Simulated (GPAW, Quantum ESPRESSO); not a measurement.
# Ti L₃-edge XANES of TiS2 (P-3m1), part 3 of 4

Aim: the Ti L₃ edge of TiS2 (P-3m1) by two routes, a Lanczos recursion (XSpectra) and a sum over empty bands (GPAW), to see which features are robust.

Quantum ESPRESSO 7.5 and GPAW 26.7.0; core-hole supercells, plane-wave PAW PBE.

So far. Step 8 (Spectrum with XCH, Ti atom 1 (Quantum ESPRESSO)): The total-energy difference is 456.71 eV. Two terms are added: -1.50 eV, since the hole is spin-paired here and a spin-polarised one costs that much less in the free atom (computed apart); −2.13 eV, a third of the tabulated L₂–L₃ splitting, since the scalar-relativistic hole is their mean. The photon energy is then 453.08 eV. The tabulated edge of the element is 453.8 eV. The functional leaves an error of a few eV in such absolute values.

The database entry behind the starting cell is an old determination (1949), so it need not match the best structure at ambient conditions.

### Step 9. Another broadening

Level of this step: X-ray absorption near-edge structure, plane-wave PAW PBE, one-electron final states by a Lanczos continued fraction (Quantum ESPRESSO).

The final state's lifetime shortens with energy, so measured features broaden above the edge; the saved Lanczos coefficients are redrawn with a width that grows.

Input file xspectra_plot.in:

```
&input_xspectra
   calculation='xanes_dipole', edge='L3'
   prefix='x', outdir='tmp', xiabs=1, xe0=6.1808
   xonly_plot=.true., x_save_file='xanes.sav'
   xniter=3000, xcheck_conv=20, xerror=0.005
   xcoordcrys=.false., xepsilon(1)=1, xepsilon(2)=0, xepsilon(3)=0
/
&plot
   xnepoint=413, xemin=-10, xemax=45, terminator=.true., cut_occ_states=.true.
   gamma_mode='variable', gamma_energy(1)=4, gamma_energy(2)=25, gamma_value(1)=0.3, gamma_value(2)=2.5
/
&pseudos
   filecore='../Ti.wfc'
/
&cut_occ
   cut_desmooth=0.1, cut_stepl=0.05, cut_stepu=0.05, cut_ierror=1e-5
/
6 6 6 0 0 0
```

Run with:

```console
> OMP_NUM_THREADS=1 xspectra.x -in xspectra_plot.in > xspectra_plot.out
```

Numbers of over 12 decimals in the logs are rounded to 6 here.

What it wrote:

```text
     [... banner and references ...]
Reading input_file
     -------------------------------------------------------------------------

     calculation: xanes_dipole

     xonly_plot: TRUE
        => only the spectrum plot

     main plot parameters:
        cut_occ_states: TRUE
        gamma_mode:  variable
        -> first, constant up to point ( 4.00, 0.30) [eV]
        -> then, linear up to point (25.00, 2.50) [eV]
        -> finally, constant up to xemax
        xemin [eV]: -10.00
        xemax [eV]:  45.00
        xnepoint:  413
[...]
xemin [eV]: -10.00
        xemax [eV]:  45.00
        xnepoint:  413
        energy-dependent broadening parameter:
         -> first, constant up to point ( 4.00, 0.30) [eV]
         -> then, linear up to point (25.00, 2.50) [eV]
         -> finally, constant up to xemax
        Core level energy [eV]:  -453.8
         (from electron binding energy of neutral atoms in X-ray data booklet)

     Cross-section successfully written in xanes.dat

     -------------------------------------------------------------------------
                                END JOB XSpectra
     -------------------------------------------------------------------------
[key lines of the parts left out:]
Fermi level [eV]:   6.5004
```

Wall time 19 s (1 MPI rank of Intel Xeon Platinum 8375C at 2.90GHz (Ice Lake), shared host); peak memory 0.07 GiB.

With a Lorentzian half width 0.3 eV up to 4 eV, rising linearly to 2.5 eV at 25 eV, the maxima are 0.3 eV (6.65), 1.1 eV (4.15), 2.4 eV (5.38) and 9.4 eV (0.59).

### Step 10. The field without a hole (GPAW)

The second program starts from its own ground state, on the same cell and functional.

Input file scf.py:

```python
import numpy as np
from ase import Atoms
from ase.parallel import parprint, paropen
from gpaw import GPAW, PW, FermiDirac, Mixer, MixerDif, setup_paths
from gpaw.test import gen
setup_paths.insert(0, '.')
gen('Ti', name='nch2p', xcname='PBE', corehole=(2, 1, 0), write_xml=True)
from gpaw.mpi import world
world.barrier()

atoms = Atoms('TiS2',
    cell=[[3.412, 0, 0],
     [-1.706, 2.95487868, 0],
     [0, 0, 5.695]],
    scaled_positions=[[0, 0, 0],
     [0.66666667, 0.33333333, 0.75],
     [0.33333333, 0.66666667, 0.25]],
    pbc=True)
atoms.calc = calc = GPAW(legacy_gpaw=True, mode=PW(500, force_complex_dtype=True), xc='PBE', setups={0: 'nch2p'},
    kpts={'size': (8, 8, 5), 'gamma': True}, occupations=FermiDirac(0.05),
    charge=0, mixer=Mixer(0.1, 5, 50), maxiter=150,
    convergence={'density': 0.0001, 'eigenstates': 1e-6}, txt='scf.txt')
energy = atoms.get_potential_energy() + calc.get_reference_energy()
ef = calc.get_fermi_level()
out = dict(energy=energy, fermi=ef, forces=atoms.get_forces().tolist())
parprint(f'all-electron energy {energy:.4f} eV, Fermi level {ef:.4f} eV')
ev = np.array([[calc.get_eigenvalues(k, s) for k in range(len(calc.get_ibz_k_points()))] for s in range(calc.get_number_of_spins())])
out['homo'], out['lumo'], out['counts'] = ev[ev < ef].max(), ev[ev > ef].min(), sorted(set((ev < ef).sum((0, 2)).tolist()))
out['filled'] = (ev[:, 0] < ef).sum(1).tolist()
import json
with paropen('out.json', 'w') as f:
    json.dump(out, f)
```

Run with:

```console
> OMP_NUM_THREADS=1 mpirun -n 4 gpaw python scf.py
```

What it wrote:

```text
Input parameters:
  convergence: {density: 0.0001,
                eigenstates: 1e-06}
  kpts: {gamma: True,
         size: (8, 8, 5)}
  maxiter: 150
  mixer: {backend: pulay,
          beta: 0.1,
          method: separate,
          nmaxold: 5,
          weight: 50}
  mode: {ecut: 500.0,
         force_complex_dtype: True,
         name: pw}
  occupations: {fixmagmom: False,
                name: fermi-dirac,
[...]
4s(2) :    -0.164137     0.992018
3p(6) :    -1.428160     0.433832
4p(0) :    -0.053893     0.982293
3d(2) :    -0.156485     0.588344
*d    :     0.843515
--------------------------------

Diagonalizing with gridspacing h=0.050

state   all-electron     PAW
-------------------------------
3s:      -2.301366    -2.301666
3p:      -1.428160    -1.428851
3d:      -0.156485    -0.156983
*f:                    0.063889
-------------------------------
all-electron energy -44957.9486 eV, Fermi level 5.8639 eV
[key lines of the parts left out:]
Converged after 14 iterations.
Dipole moment: (-0.000000, 0.000000, -0.000000) |e|*Ang
Free energy:    -18.696942
Fermi level: 5.86389
```

The mesh shows no gap, so the system is treated as a metal and the core electron is put at the Fermi level (neutral cell).

### Step 11. Spectrum without a core hole, Ti atom 1 (GPAW)

Without a hole the spectrum is the empty density of states of the right symmetry on the absorber, weighted by matrix elements. It needs only the small cell and serves as the baseline. The data set with a hole of occupation 0 only carries the core orbital.

Input file xas.py:

```python
import numpy as np
from ase import Atoms
from ase.parallel import parprint, paropen
from gpaw import GPAW, PW, FermiDirac, Mixer, MixerDif, setup_paths
from gpaw.test import gen
setup_paths.insert(0, '.')
gen('Ti', name='nch2p', xcname='PBE', corehole=(2, 1, 0), write_xml=True)
from gpaw.mpi import world
world.barrier()

atoms = Atoms('TiS2',
    cell=[[3.412, 0, 0],
     [-1.706, 2.95487868, 0],
     [0, 0, 5.695]],
    scaled_positions=[[0, 0, 0],
     [0.66666667, 0.33333333, 0.75],
     [0.33333333, 0.66666667, 0.25]],
    pbc=True)
atoms.calc = calc = GPAW(legacy_gpaw=True, mode=PW(500, force_complex_dtype=True), xc='PBE', setups={0: 'nch2p'},
    kpts={'size': (11, 11, 6), 'gamma': True}, occupations=FermiDirac(0.1),
    charge=0, mixer=Mixer(0.1, 5, 50), maxiter=150,
    convergence={'density': 0.0001, 'eigenstates': 1e-6}, txt='scf.txt')
energy = atoms.get_potential_energy() + calc.get_reference_energy()
ef = calc.get_fermi_level()
out = dict(energy=energy, fermi=ef, forces=atoms.get_forces().tolist())
parprint(f'all-electron energy {energy:.4f} eV, Fermi level {ef:.4f} eV')
ev = np.array([[calc.get_eigenvalues(k, s) for k in range(len(calc.get_ibz_k_points()))] for s in range(calc.get_number_of_spins())])
out['homo'], out['lumo'], out['counts'] = ev[ev < ef].max(), ev[ev > ef].min(), sorted(set((ev < ef).sum((0, 2)).tolist()))
out['filled'] = (ev[:, 0] < ef).sum(1).tolist()

from ase.units import Ha
from gpaw.xas import dipole_matrix_elements
nb = int(calc.get_number_of_electrons() / 2) + 42
top = nb
nscf = calc.fixed_density(kpts={'size': (8, 8, 5), 'gamma': True},
    convergence={'eigenstates': 1.0}, txt='nscf.txt')
nscf.diagonalize_full_hamiltonian(nbands=nb)
cell = atoms.cell.array
ops = [cell.T @ U.T @ np.linalg.inv(cell.T) for U in nscf.wfs.kd.symmetry.op_scc]
E = np.arange(-25, 34, 0.1)
fwhm = np.interp(E, [4, 25], [0.9, 3.5])
Y, X, zero, highest = 0, 0, 1e9, 1e9
for spin in range(nscf.get_number_of_spins()):
    wfs = nscf.wfs
    mine = wfs.bd.get_slice()  # this rank's bands
    A = dipole_matrix_elements(wfs.setups[0])
    eps = np.zeros((wfs.kd.nibzkpts, nb))
    d = np.zeros((3, A.shape[1], wfs.kd.nibzkpts, nb), complex)
    for kpt in wfs.kpt_u:
        if kpt.s == spin and 0 in kpt.P_ani:
            eps[kpt.k, mine] = kpt.eps_n * Ha
            d[:, :, kpt.k, mine] = (kpt.weight * wfs.nspins / 2) ** 0.5 * np.inner(A, kpt.P_ani[0])
    world.sum(eps)
    world.sum(d)
    T = np.einsum('amkn,bmkn->abkn', d, d.conj()).real
    T = sum(np.einsum('ai,ijkn,bj->abkn', R, T, R) for R in ops) / len(ops)
    empty = eps > ef
    zero, highest = min(zero, eps[empty].min()), min(highest, eps[:, top - 1].min())
    lines = [(eps, T, empty)] if spin == 0 else lines + [(eps, T, empty)]
for eps, T, empty in lines:
    f = np.einsum('aakn->akn', T).reshape(3, -1)
    x = eps.ravel() - zero
    w = np.interp(x, E, fwhm) / 2.35482
    g = np.exp(-0.5 * ((E[:, None] - x) / w) ** 2) / (w * (2 * np.pi) ** 0.5)
    Y = Y + (f * empty.ravel()) @ g.T
    X = X + (f * ~empty.ravel()) @ g.T
out.update(E=E.round(2).tolist(), xas=Y.tolist(), xes=X.tolist(), zero=zero, valid=highest - zero, nk=len(eps), nb=nb)
for i in range(0, len(E), 10):
    parprint(f'{E[i]:7.2f}', *(f'{v:10.3e}' for v in Y[:, i]))
import json
with paropen('out.json', 'w') as f:
    json.dump(out, f)
```

Run with:

```console
> OMP_NUM_THREADS=1 mpirun -n 4 gpaw python xas.py
```

What it wrote:

```text
Input parameters:
  convergence: {density: 0.0001,
                eigenstates: 1e-06}
  kpts: {gamma: True,
         size: (11, 11, 6)}
  maxiter: 150
  mixer: {backend: pulay,
          beta: 0.1,
          method: separate,
          nmaxold: 5,
          weight: 50}
  mode: {ecut: 500.0,
         force_complex_dtype: True,
         name: pw}
  occupations: {fixmagmom: False,
                name: fermi-dirac,
[...]
*d    :     0.843515
--------------------------------

Diagonalizing with gridspacing h=0.050

state   all-electron     PAW
-------------------------------
3s:      -2.301366    -2.301666
3p:      -1.428160    -1.428851
3d:      -0.156485    -0.156983
*f:                    0.063889
-------------------------------
all-electron energy -44957.9583 eV, Fermi level 5.8198 eV
[...]
32.00  2.296e-04  2.296e-04  2.505e-04
  33.00  2.515e-04  2.584e-04  2.629e-04
[key lines of the parts left out:]
Converged after 14 iterations.
Dipole moment: (-0.000000, 0.000000, -0.000000) |e|*Ang
Free energy:    -18.712304
Fermi level: 5.81981
```

The Ti L₃ spectrum, Ti atom 1, no core hole (energy from the lowest empty level; intensity scaled to a mean of 1 over the first 20 eV; polarised curves are means over the symmetry-equivalent atoms):

```
E (eV)  isotropic  ε ⊥ c  ε ∥ c
 -2.00       0.00   0.00   0.00
 -1.25       0.00   0.00   0.00
 -0.50       0.09   0.08   0.12
  0.25       1.48   1.33   1.79
  1.00       3.71   3.77   3.60
  1.75       5.86   6.34   4.89
  2.50       1.98   1.82   2.29
  3.25       4.09   3.85   4.55
  4.00       2.53   2.45   2.68
  4.75       0.22   0.21   0.23
  5.50       0.01   0.01   0.01
  6.25       0.07   0.08   0.05
  7.00       0.20   0.23   0.16
  7.75       0.37   0.40   0.31
  8.50       0.55   0.58   0.48
  9.25       0.67   0.71   0.60
 10.00       0.66   0.66   0.66
 10.75       0.57   0.54   0.63
 11.50       0.54   0.52   0.58
 12.25       0.49   0.49   0.50
 13.00       0.39   0.40   0.38
 13.75       0.31   0.33   0.29
 14.50       0.28   0.28   0.26
 15.25       0.26   0.26   0.26
 16.00       0.26   0.25   0.27
 16.75       0.25   0.25   0.26
 17.50       0.25   0.24   0.25
 18.25       0.25   0.25   0.25
 19.00       0.26   0.26   0.26
 19.75       0.28   0.28   0.29
 20.50       0.30   0.30   0.32
 21.25       0.32   0.31   0.34
 22.00       0.34   0.33   0.35
 22.75       0.34   0.33   0.34
 23.50       0.33   0.33   0.32
 24.25       0.31   0.32   0.30
 25.00       0.30   0.31   0.29
 25.75       0.31   0.31   0.29
 26.50       0.32   0.33   0.31
 27.25       0.34   0.34   0.33
 28.00       0.35   0.35   0.34
 28.75       0.34   0.34   0.33
 29.50       0.32   0.32   0.32
 30.25       0.30   0.30   0.32
 31.00       0.29   0.29   0.31
 31.75       0.30   0.29   0.32
```

Main maxima below 30 eV (height): 1.6 eV (5.98), 3.4 eV (4.23) and 9.6 eV (0.69). 

The same matrix elements for filled bands give the Ti L₃ emission of Ti atom 1 (ground-state approximation; energy from the lowest empty level, largest value 1):

```
E (eV)  emission
-24.00      0.00
-23.25      0.00
-22.50      0.00
-21.75      0.00
-21.00      0.00
-20.25      0.00
-19.50      0.00
-18.75      0.00
-18.00      0.00
-17.25      0.00
-16.50      0.00
-15.75      0.00
-15.00      0.00
-14.25      0.00
-13.50      0.01
-12.75      0.02
-12.00      0.04
-11.25      0.01
-10.50      0.00
 -9.75      0.00
 -9.00      0.00
 -8.25      0.00
 -7.50      0.00
 -6.75      0.00
 -6.00      0.00
 -5.25      0.07
 -4.50      0.23
 -3.75      0.29
 -3.00      0.81
 -2.25      0.74
 -1.50      0.33
 -0.75      0.17
  0.00      0.03
  0.75      0.00
  1.50      0.00
  2.25      0.00
  3.00      0.00
```

Emission maxima: -2.6 eV (1.00).

### Step 12. Supercell without a hole, the energy reference (GPAW)

Total energies of two programs can't be mixed, so the cell and mesh of GPAW's hole run get a reference energy of their own.

Changes to scf.py since step 10:

```diff
@@ -10,12 +10,18 @@
 
-atoms = Atoms('TiS2',
-    cell=[[3.412, 0, 0],
-     [-1.706, 2.95487868, 0],
-     [0, 0, 5.695]],
+atoms = Atoms('Ti3S6',
+    cell=[[0, -5.90975736, 0],
+     [5.118, -2.95487868, 0],
+     [-1.706, 2.95487868, 5.695]],
     scaled_positions=[[0, 0, 0],
-     [0.66666667, 0.33333333, 0.75],
-     [0.33333333, 0.66666667, 0.25]],
+     [0.33333333, 0.33333333, 0],
+     [0.66666667, 0.66666667, 0],
+     [0.91666667, 0.58333333, 0.75],
+     [0.25, 0.91666667, 0.75],
+     [0.58333333, 0.25, 0.75],
+     [0.75, 0.08333333, 0.25],
+     [0.08333333, 0.41666667, 0.25],
+     [0.41666667, 0.75, 0.25]],
     pbc=True)
 atoms.calc = calc = GPAW(legacy_gpaw=True, mode=PW(500, force_complex_dtype=True), xc='PBE', setups={0: 'nch2p'},
-    kpts={'size': (8, 8, 5), 'gamma': True}, occupations=FermiDirac(0.05),
+    kpts={'size': (4, 4, 4), 'gamma': True}, occupations=FermiDirac(0.1),
     charge=0, mixer=Mixer(0.1, 5, 50), maxiter=150,
```

Run with:

```console
> OMP_NUM_THREADS=1 mpirun -n 4 gpaw python scf.py
```

What it wrote:

```text
Input parameters:
  convergence: {density: 0.0001,
                eigenstates: 1e-06}
  kpts: {gamma: True,
         size: (4, 4, 4)}
  maxiter: 150
  mixer: {backend: pulay,
          beta: 0.1,
          method: separate,
          nmaxold: 5,
          weight: 50}
  mode: {ecut: 500.0,
         force_complex_dtype: True,
         name: pw}
  occupations: {fixmagmom: False,
                name: fermi-dirac,
[...]
4s(2) :    -0.164137     0.992018
3p(6) :    -1.428160     0.433832
4p(0) :    -0.053893     0.982293
3d(2) :    -0.156485     0.588344
*d    :     0.843515
--------------------------------

Diagonalizing with gridspacing h=0.050

state   all-electron     PAW
-------------------------------
3s:      -2.301366    -2.301666
3p:      -1.428160    -1.428851
3d:      -0.156485    -0.156983
*f:                    0.063889
-------------------------------
all-electron energy -134873.8357 eV, Fermi level 5.8571 eV
[key lines of the parts left out:]
Converged after 17 iterations.
Dipole moment: (-0.000000, -0.000000, -0.000000) |e|*Ang
Free energy:    -56.103993
Fermi level: 5.85706
```

Reference energy: -134873.836 eV with the cores included.

(Continued in part 4 of 4.)

[Banner, clock and machine lines of the logs are left out without a mark of their own.]

[Logs are printed without paths, hosts, clocks, repeated set-up lines and the standing remarks that a program may print on its own settings, such as how far it seeks lower states.]

[Hosts, paths, dates, database ids (printed as entryN), source tags and the programs' standing remarks are cut or masked in the printed files.]

[Lists of maxima count a maximum above −3 eV only where it reaches 4 % of the highest in the window and stands out from its surroundings by 2 % of it (1.5 % where it reaches 55 %); shoulders and weaker maxima are passed over, and of the rest the first, up to two pre-edge ones and the few strongest are named.]
